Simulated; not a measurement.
## What goes wrong in a band-gap calculation: TePb (Fm-3m)

Aim: a reference run on TePb (Fm-3m), then inputs with one mistake each.

Main program and level: unnamed code; DFT, PBE, plane waves, PAW.

**1. Set-up**

Symmetry: Fm-3m, No. 225, cubic system. Conventional cell: a = 6.462 Å, b = 6.462 Å, c = 6.462 Å, α = 90.00°, β = 90.00°, γ = 90.00°. Te has 6 Pb at 3.23 Å nearest. Nearest to Pb lie 6 Te at 3.23 Å. Farther neighbours and most contacts between anions are not listed.

Coordinates:

```cif
data_structure
_symmetry_space_group_name_H-M 'Fm-3m'
_symmetry_Int_Tables_number 225
_cell_length_a 6.4620
_cell_length_b 6.4620
_cell_length_c 6.4620
_cell_angle_alpha 90.000
_cell_angle_beta 90.000
_cell_angle_gamma 90.000
_cell_volume 269.84
loop_
_atom_site_label
_atom_site_type_symbol
_atom_site_symmetry_multiplicity
_atom_site_Wyckoff_symbol
_atom_site_fract_x
_atom_site_fract_y
_atom_site_fract_z
_atom_site_occupancy
Te1 Te 4 b 0.50000 0.00000 0.00000 1
Pb1 Pb 4 a 0.00000 0.00000 0.00000 1
```

The cell and positions come from the Crystallography Open Database and are kept as given unless a step says otherwise. Spin-orbit coupling is left out unless a step names it. The default PAW set here is soft_2. Its files were made with PBE.

**2. The sound run: PBE bands**

The cheap functional maps the bands first; the places of the edges decide which points the dearer methods must see.

File input.yaml:

```yaml
crystal:
  lattice:
    - [0.0, 3.231, 3.231]
    - [3.231, 0.0, 3.231]
    - [3.231, 3.231, 0.0]
  atoms:
    - { symbol: Te, position: [0.5, 0.5, 0.5] }
    - { symbol: Pb, position: [0.0, 0.0, 0.0] }
kpoints:
  mp_grid: { grid: [6, 6, 6] }
  band_path:
    path:
      - [[0.0, 0.0, 0.0], [0.5, 0.0, 0.5], [0.625, 0.25, 0.625]]
      - [[0.375, 0.375, 0.75], [0.0, 0.0, 0.0], [0.5, 0.5, 0.5], [0.5, 0.25, 0.75], [0.5, 0.0, 0.5]]
    npoints: 10
hamiltonian:
  xc: pbe
scf:
  occupations: { method: fermi_dirac, width: 0.02 }
  n_extra_bands: 4
output:
  eigenvalues: true
  write_density: true
  write_potential: true
  elf: true
  volumetric_format: npy
```

Command:

```sh
> dft run input.yaml --threads 3 --pin off --max-ram 92160MiB --backend cuda --events-out ev --progress --plain --runs-dir out --devices 1 --max-vram 13GiB
```

Numbers of over 12 decimals in the logs are rounded to 6 here.

Output:

```text
scf.n_extra_bands = 4 over 15 filled bands (N_el = 30.0): the run solves 19 bands
GPUs: using 1 of 1 available (devices: 1).
Engine: dft, x86_64-unknown-linux-gnu
Pseudopotentials: kind: paw
Pseudopotential: Te, paw, valence charge 16, recommended cutoff 420 eV (normal), Te.paw
Pseudopotential: Pb, paw, valence charge 14, recommended cutoff 420 eV (normal), Pb.paw
Functional definition: PBE
  parameter kappa = 0.804
  parameter beta = 0.066725
  exchange = pbe_x(kappa = kappa, mu = beta*pi^2/3)
  correlation = pbe_c(beta = beta)
device memory: the entry about to start is reckoned to put 0.9 GiB on a device that reports 50.0 GiB free (of which the cap on the GPU budget leaves the run 13.0 GiB)
GPU FFT provider: cuFFT
GPU libraries: cuBLAS 13.8.2, cuFFT 12.4.0, cuSOLVER 12.3.4
Crystal: 2 atoms, lattice volume = 67.459 Å³
Basis set: ecut = 420 eV, 1363 PW (Γ)
Bands: 19, of which v1, the nominal top of the filled ones, is band 15 counted from 1 (14 counted from 0)
Symmetry: 48 space group operations
Space group: Fm-3m (ITA 225), of the structure as read, at distance tolerance 4.1e-5 Å
k-points: 16 of 216
Non-local potential: Te, projectors of the file, l = 0: 2, l = 1: 2, l = 2: 2, l = 3: 2
Non-local potential: Pb, projectors of the file, l = 0: 2, l = 1: 2, l = 2: 2, l = 3: 2
PAW form: soft (Blöchl's): semilocal exchange-correlation on the pseudo side does not see the compensation charge
PAW one-centre angular grid: Te, 590 points (default); XC on 64 Gauss nodes
PAW one-centre angular grid: Pb, 590 points (default); XC on 64 Gauss nodes
Initial density: superposition of atomic densities (neutral atoms: chi_scale 0, normalization atom), corrected by the library's trained network
Initial wavefunctions: pseudopotential atomic-orbital guess
GPU buffer pool allocated for 32768 grid points (all kernels)
GPU transforms: local potential and band sums: pruned to the plane-wave sphere, on 30×32×32
Functional: x = pbe(κ = 0.804, μ = 0.219515), c = pbe(β = 0.066725)
SCF iter   1: F=—  HF=-18887.166401 eV  |F-HF|=—  |Δ(HF+E_count)|=         —  Δρ=4.71e-4  dr2=1.16e-4  ethr=1.77e-3  ⟨swp⟩=7.0  Hψ=1634  notcnv=0
preconditioner: auto → none  [insulator: Δε(μ)=0.728 eV  Ē_g=14.736 eV  σ=0.020 eV  W_gap=1.00  n_scr=14 (ndim 8)  ℏωp=20.2 eV  f_vac=0.014  D(μ)=0.00/eV (n_scr^D=0)  ε∞_Penn≈2.9]
SCF iter   2: F=—  HF=-18887.165007 eV  |F-HF|=—  |Δ(HF+E_count)|=   1.39e-3  Δρ=3.52e-4  dr2=5.58e-5  ethr=3.86e-7  ⟨swp⟩=3.1  Hψ=866  notcnv=0
SCF iter   3: F=—  HF=-18887.165150 eV  |F-HF|=—  |Δ(HF+E_count)|=   1.43e-4  Δρ=1.53e-4  dr2=7.90e-6  ethr=1.86e-7  ⟨swp⟩=2.3  Hψ=476  notcnv=0
SCF iter   4: F=—  HF=-18887.165170 eV  |F-HF|=—  |Δ(HF+E_count)|=   2.00e-5  Δρ=3.45e-5  dr2=7.29e-7  ethr=2.63e-8  ⟨swp⟩=2.9  Hψ=539  notcnv=0
SCF iter   5: F=—  HF=-18887.165171 eV  |F-HF|=—  |Δ(HF+E_count)|=   2.39e-7  Δρ=1.32e-5  dr2=1.01e-7  ethr=2.43e-9  ⟨swp⟩=2.0  Hψ=464  notcnv=0
SCF iter   6: F=-18887.165171 eV  HF=-18887.165171 eV  |F-HF|=6.70e-9  |Δ(HF+E_count)|=   5.07e-8  Δρ=3.71e-6  dr2=7.33e-9  ethr=3.33e-10  ⟨swp⟩=2.9  Hψ=1054  notcnv=0
SCF 1 converged in 6 iterations: F = -18887.165171 eV  dr2 = 7.33e-9
[...]
device memory: the entry about to start is reckoned to put 1.3 GiB on a device that reports 50.0 GiB free (of which the cap on the GPU budget leaves the run 13.0 GiB)
NSCF: frozen V_eff on 62 k-points, pencils in batches of 32, up to order 84
SCF converged after 6 iterations
Free energy (F): -18887.165171 eV
Harris-Foulkes:  -18887.165171 eV  (|F-HF|=6.70e-9)
Internal energy: -18887.165171 eV  (E = F + TS)
E sigma→0 (E₀):  -18887.165171 eV
Fermi energy:    9.070725 eV
--- Per-component energies (eV) ---
  E_band       = -316.491099
  E_kinetic    = 468.380374
  E_local      = -2385.416544  (includes V_loc(G=0)·N_el)
  E_nonlocal   = 39.815776
  E_hartree    = 1255.092790
  E_xc         = -345.575702
  E_vxc        = -237.128519  (∫ρ·V_xc dr)
  E_paw        = -15066.542553  (= ΣΔE_a)
  E_vpaw       = -712.324116  (= ΣTr[D̂ρ^β])
  E_aug_tail   = -0.000145  (compensation charges beyond the density's cutoff)
  E_ewald      = -2852.919164
  E_smearing   = -0.000000  (= −TS)
  E_closure    = -0.000000  (closes the sum)
  Σ components = -18887.165171   (vs F -18887.165171, Δ=0.00e0)
--- Band table (eV; the first three rows and the last of 16) ---
  k-point 0: bands = [... 11 lower, 3.1124, 7.3512, 7.3512, 7.3512, 12.7789, 12.7789, 12.7789, 14.5196]
  k-point 1: bands = [... 11 lower, 2.3821, 7.4228, 7.4228, 7.7439, 11.6014, 11.8434, 11.8434, 14.3704]
  k-point 2: bands = [... 11 lower, 0.9848, 7.6362, 7.6362, 8.3239, 10.1636, 10.5540, 10.5540, 15.3162]
  k-point 15: bands = [... 11 lower, 0.8886, 4.5360, 5.3554, 7.4440, 11.5006, 13.0305, 14.6908, 14.7422]
```

Elapsed: 3.6 s, on 1 × NVIDIA H100 80GB HBM3 (shared by 6 runs) with 3 threads of AMD EPYC 7R13 (Zen 3), shared host; peak memory 0.94 GiB; 3.3 s of CPU time.

The column dr2 measures how far the density is from self-consistency, as an energy; F and HF (Harris–Foulkes) agree once it is small.

This step gave:

* filled bands: 15
* gap: 0.7302 eV
* valence top at: L
* conduction bottom at: L
* least direct gap: 0.7302 eV

The gap is direct, at (0.500, 0.500, 0.500).

**3. Faulty input 1**

input.yaml, the sections that differ from step 2:

```yaml
kpoints:
  mp_grid: { grid: [6, 6, 6] }
scf:
  occupations: { method: fixed }
  n_extra_bands: 4
output:
  eigenvalues: true
basis:
  ENCUT: 500
# crystal, hamiltonian: as in step 2
```

Output:

```text
Error: YAML parse error: error: line 19 column 3: unknown field `ENCUT`, expected one of ecutwfc, ecutrho_ratio, smooth_cutoff_half_width, xc_grid, low_memory, fft_grid_basis, precision, gaussian, splines
  --> <input>:19:3
   |
17 |   eigenvalues: true
18 | basis:
19 |   ENCUT: 500
   |   ^ unknown field `ENCUT`, expected one of ecutwfc, ecutrho_ratio, smooth_cutoff_half_width, xc_grid, low_memory, fft_grid_basis, precision, gaussian, splines
20 | checkpoint: { write: ck, compress: false, write_wavefunctions: fals…
   |
```

It took 0.03 s on 3 threads; peak memory 0.027 GiB.

What is the fault?

The run ended with an error.

The program's message: “Error: YAML parse error: error: line 19 column 3: unknown field `ENCUT`, expected one of ecutwfc, ecutrho_ratio, smooth_cutoff_half_width, xc_grid, low_memory, fft_grid_basis, precision, gaussian, spl …”

The fault: a key or word of another program. The word belongs to another program; here the wavefunction cutoff is basis.ecutwfc, the mesh kpoints.mp_grid and the screened hybrid hse06.

**4. Faulty input 2**

input.yaml, the sections that differ from step 3:

```yaml
kpoints:
  mp_grid: { grid: [6, 6, 6] }
  band_path:
    path:
      - [0.0, 0.0, 0.0]
      - [0.5, 0.0, 0.5]
      - [0.625, 0.25, 0.625]
      - [0.375, 0.375, 0.75]
      - [0.5, 0.5, 0.5]
      - [0.5, 0.25, 0.75]
    npoints: 1
scf:
  occupations: { method: fixed }
  n_extra_bands: 4
  max_iter: 3
# crystal, hamiltonian, output: as in step 3
# basis: removed
```

Output:

```text
scf.n_extra_bands = 4 over 15 filled bands (N_el = 30.0): the run solves 19 bands
GPUs: using 1 of 1 available (devices: 1).
[... 9 set-up lines left out ...]
device memory: the entry about to start is reckoned to put 0.9 GiB on a device that reports 47.2 GiB free (of which the cap on the GPU budget leaves the run 13.0 GiB)
GPU FFT provider: cuFFT
GPU libraries: cuBLAS 13.8.2, cuFFT 12.4.0, cuSOLVER 12.3.4
Crystal: 2 atoms, lattice volume = 67.459 Å³
Basis set: ecut = 420 eV, 1363 PW (Γ)
Bands: 19, of which v1, the nominal top of the filled ones, is band 15 counted from 1 (14 counted from 0)
[... 2 set-up lines left out ...]
k-points: 16 of 216
[... 7 set-up lines left out ...]
GPU buffer pool allocated for 32768 grid points (all kernels)
GPU transforms: local potential and band sums: pruned to the plane-wave sphere, on 30×32×32
[... 1 set-up line left out ...]
SCF iter   1: F=—  HF=-18887.165015 eV  |F-HF|=—  |Δ(HF+E_count)|=         —  Δρ=4.70e-4  dr2=1.36e-4  ethr=1.77e-3  ⟨swp⟩=6.9  Hψ=3644  notcnv=0
preconditioner: auto → none  [insulator: Δε(μ)=0.728 eV  Ē_g=14.736 eV  n_scr=14 (ndim 8)  ℏωp=20.2 eV  f_vac=0.014  ε∞_Penn≈2.9]
SCF iter   2: F=—  HF=-18887.165119 eV  |F-HF|=—  |Δ(HF+E_count)|=   1.05e-4  Δρ=2.42e-4  dr2=2.30e-5  ethr=4.52e-7  ⟨swp⟩=3.0  Hψ=1605  notcnv=0
SCF iter   3: F=—  HF=-18887.165156 eV  |F-HF|=—  |Δ(HF+E_count)|=   3.67e-5  Δρ=1.12e-4  dr2=4.68e-6  ethr=7.68e-8  ⟨swp⟩=3.1  Hψ=1103  notcnv=0
Error: did not converge after 3 iterations: dr2 = 4.68e-6 (threshold 1.00e-7), under the density mixer `msr1`, which `scf.mixing.algorithm: auto` chose by the deck's other keys (type `scf.mixing.algorithm: msr1` to keep it); at k-index 3, counted from 0 in this SCF's own list of k-points, the highest band that the last eigensolve's fill by count filled, 8.706093 eV, and the lowest that it left empty, 9.436312 eV, lay [...]
```

The job ended after 4.5 s (1 × NVIDIA H100 80GB HBM3 (shared by 6 runs) with 3 threads; peak memory 0.9 GiB).

Question: What is the fault?

The run stopped without converging, so none of its numbers is a property of the system.

The program's message: “Error: did not converge after 3 iterations: dr2 = 4.68e-6 (threshold 1.00e-7), under the density mixer `msr1`, which `scf.mixing.algorithm: auto` chose by the deck's other keys (type `scf.mixing.algor …”

The fault: too few SCF iterations. The loop ends before the density is self-consistent.

**5. Faulty input 3**

input.yaml: that of step 4 with these lines changed.

```diff
@@ -22,6 +22,8 @@
 scf:
-  occupations: { method: fixed }
+  occupations: { method: fermi_dirac, width: 0.02 }
   n_extra_bands: 4
-  max_iter: 3
+  max_iter: 60
 output:
   eigenvalues: true
+basis:
+  ecutwfc: 100
```

Output:

```text
Warning: basis.ecutwfc = 100 eV is below the records' recommended 420 eV, and the density's cutoff is lower with it unless basis.ecutrho_ratio is high enough to keep the records' density cutoff: compare with a run at a higher cutoff
Warning: basis.ecutrho_ratio 4 (ecutrho = 400 eV, dense FFT grid 15×15×15): the grid does not resolve the core-correction charge of Pb (measure 2.63 e/Å^2.5), Te (1.80); warned from 0.08. The energy and each atom's force then go with where the atoms sit on the grid: [figures from the program's tests cut] If this deck is also warned that a cutoff or its ratio is below what is recommended, mend that before anything bel [...]
[...]
GPUs: using 1 of 1 available (devices: 1).
[...]
GPU FFT provider: cuFFT
GPU libraries: cuBLAS 13.8.2, cuFFT 12.4.0, cuSOLVER 12.3.4
Crystal: 2 atoms, lattice volume = 67.459 Å³
Basis set: ecut = 100 eV, 169 PW (Γ)
Bands: 19, of which v1, the nominal top of the filled ones, is band 15 counted from 1 (14 counted from 0)
[... 1 set-up line left out ...]
[...]
k-points: 16 of 216
[...]
GPU buffer pool allocated for 3375 grid points (all kernels)
[...]
SCF iter   1: F=—  HF=-18576.396497 eV  |F-HF|=—  |Δ(HF+E_count)|=         —  Δρ=6.45e-1  dr2=2.08e2  ethr=1.77e-3  ⟨swp⟩=5.8  Hψ=1356  notcnv=0
[...]
SCF iter   8: F=-18447.376638 eV  HF=-18447.376638 eV  |F-HF|=5.58e-8  |Δ(HF+E_count)|=   4.88e-8  Δρ=7.01e-6  dr2=6.16e-8  ethr=3.33e-10  ⟨swp⟩=3.2  Hψ=1020  notcnv=0
the search or the solves at the SCF's close seem to have found levels that the self-consistency loop had missed (the run counts 1). By its estimate they hold under 1e-12 electrons; where the run keeps them, the occupations were computed again with them
SCF 1 converged in 8 iterations: F = -18447.376638 eV  dr2 = 6.16e-8
[...]
NSCF: frozen V_eff on 6 k-points
SCF converged after 8 iterations
Free energy (F): -18447.376638 eV
[...]
Internal energy: -18447.376638 eV  (E = F + TS)
E sigma→0 (E₀):  -18447.376638 eV
Fermi energy:    8.555228 eV
[...]
--- Band table (eV; the first three rows and the last of 16) ---
  k-point 0: bands = [... 11 lower, -5.2053, 6.5686, 6.5686, 6.5686, 12.7989, 12.7989, 12.7989, 15.0902]
  k-point 1: bands = [... 11 lower, -5.2343, 6.7091, 6.8509, 6.8509, 12.0859, 13.1175, 13.1175, 16.6979]
  k-point 2: bands = [... 11 lower, -5.5948, 6.6788, 7.0039, 7.0039, 10.8949, 12.3174, 12.3174, 17.1943]
  k-point 15: bands = [... 11 lower, -5.1665, 5.1384, 5.6221, 6.7343, 12.4007, 13.6625, 13.7699, 16.6558]
```

It took 5.5 s on 1 × NVIDIA H100 80GB HBM3 (shared by 6 runs) with 3 threads; peak memory 0.89 GiB.

It printed:

```
Fermi energy     : 8.555 eV
gap              : 2.894 eV
least direct gap : 2.916 eV
```

Question: What is wrong here?

The run ended normally, though the input holds a fault or crude settings.

The fault: cutoff far too low. The basis can't hold the pseudo-orbitals, so levels and energy are far off. The gap by band count reads 2.89 eV against 0.73 eV.

**6. Faulty input 4**

input.yaml, the sections that differ from step 5:

```yaml
kpoints:
  mp_grid: { grid: [1, 1, 1] }
scf:
  occupations: { method: fermi_dirac, width: 0.02 }
  n_extra_bands: 4
# crystal, hamiltonian, output: as in step 5
# basis: removed
```

Output:

```text
[...]
GPUs: using 1 of 1 available (devices: 1).
[...]
GPU FFT provider: cuFFT
GPU libraries: cuBLAS 13.8.2, cuFFT 12.4.0, cuSOLVER 12.3.4
Crystal: 2 atoms, lattice volume = 67.459 Å³
Basis set: ecut = 420 eV, 1363 PW (Γ)
Bands: 19, of which v1, the nominal top of the filled ones, is band 15 counted from 1 (14 counted from 0)
[... 1 set-up line left out ...]
[...]
k-points: 1
[...]
GPU buffer pool allocated for 32768 grid points (all kernels)
[...]
SCF iter   1: F=—  HF=-18881.756529 eV  |F-HF|=—  |Δ(HF+E_count)|=         —  Δρ=2.93e-2  dr2=1.26e0  ethr=1.77e-3  ⟨swp⟩=6.0  Hψ=91  notcnv=0
[...]
SCF iter   8: F=-18881.593815 eV  HF=-18881.593815 eV  |F-HF|=2.69e-10  |Δ(HF+E_count)|=   1.93e-9  Δρ=1.02e-6  dr2=3.72e-10  ethr=1.97e-10  ⟨swp⟩=1.0  Hψ=49  notcnv=0
SCF 1 converged in 8 iterations: F = -18881.593815 eV  dr2 = 3.72e-10
[...]
SCF converged after 8 iterations
Free energy (F): -18881.593815 eV
[...]
Internal energy: -18881.593815 eV  (E = F + TS)
E sigma→0 (E₀):  -18881.593815 eV
Fermi energy:    10.539236 eV
[...]
--- Band table (eV) ---
  k-point 0: bands = [... 11 lower, 3.7139, 7.9862, 7.9862, 7.9862, 13.0922, 13.0922, 13.0922, 15.0531]
```

The job ended after 3.7 s (1 × NVIDIA H100 80GB HBM3 (shared by 6 runs) with 3 threads; peak memory 0.83 GiB; 2.4 s of CPU time).

It printed:

| Property | Result |
| --- | --- |
| Fermi energy | 10.54 eV |
| gap | 5.106 eV |
| least direct gap | 5.106 eV |

What is the fault?

The run ended normally, though the input holds a fault or crude settings.

The fault: gap read at the zone centre alone. One k point gives a poor density, and only the levels at Γ. The gap by band count reads 5.11 eV against 0.73 eV.

**7. What came out**

```
sound run                         : gap 0.73 eV
a key or word of another program  : refused
too few SCF iterations            : not converged
cutoff far too low                : converged, gap 2.89 eV
gap read at the zone centre alone : converged, gap 5.11 eV
```

**Reading.** 2 of the 4 faulty inputs ran to the end and printed a gap: a normal exit is no proof of a sound input, and warnings, forces and pressure in the log are worth a look.

[Paths, hosts, dates, memory and timing lines, banners, echoed tables and standing remarks are left out of the program output.]

[Logs are printed without paths, hosts, clocks, repeated set-up lines and the standing remarks that a program may print on its own settings, such as how far it seeks lower states.]

[Runs of the session that timed out or met a known fault of the program may be left out.]

[Cells called generated may have been cut or substituted from an entry of the Crystallography Open Database or the Materials Project.]

[Hosts, paths, dates, database ids (printed as entryN), source tags and the programs' standing remarks are cut or masked in the printed files.]
